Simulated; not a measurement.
Computed results, one entry a study.

KBr (Fm-3m): thermal expansion under pressure. Symmetry: Fm-3m, No. 225, cubic system. Conventional cell: a = 6.351 Å, b = 6.351 Å, c = 6.351 Å, α = 90.00°, β = 90.00°, γ = 90.00°. K has 6 Br at 3.18 Å nearest. Nearest to Br lie 6 K at 3.18 Å. Farther neighbours and most contacts between anions are not listed. The calculation used DFT RPBE, scalar-relativistic, plane waves, PAW, with cutoff 487.2 eV, 8×8×8 k-mesh, fixed occupations, highest temperature 500 K, 4×4×4 q-mesh in one of its runs. The settings of these figures are RPBE, 487.2 eV, k 8×8×8, q 4×4×4, 5 GPa, the volume expansion coefficient at 298 K is 49.75 1e-6/K and the C_P at 298 K is 24.72 J/mol-atom/K. The entropy at 298 K is 44.18 J/mol-atom/K. The isothermal bulk modulus at 298 K is 28.88 GPa and the Grüneisen parameter at 298 K is 1.157. The volume at 298 K is 32.5 Å³/atom and the principal linear expansion coefficients at 298 K are 16.58, 16.58, 16.58 1e-6/K. It took 9 runs, 22 min in all on 4 threads of Arm Neoverse N1, shared host (the runs of this entry). Near room temperature and at 5 GPa KBr expands by 49.8 × 10⁻⁶/K in volume by RPBE, with C_P = 24.7 J/(mol K) per mole of atoms and B_T = 28.9 GPa. C_P at room temperature is 99 % of the classical 3R an atom. The program's warnings: thermal expansion settings. The study on the 4×4×4 q-mesh at 20 GPa stopped because modes went imaginary in one of its cells, a sign that the phase is near an instability or that the meshes are too coarse for it.

[Hosts, paths, dates, database ids (printed as entryN), source tags and the programs' standing remarks are cut or masked in the printed files.]

[A step with changed settings may run another functional than the one named; its input shows which.]
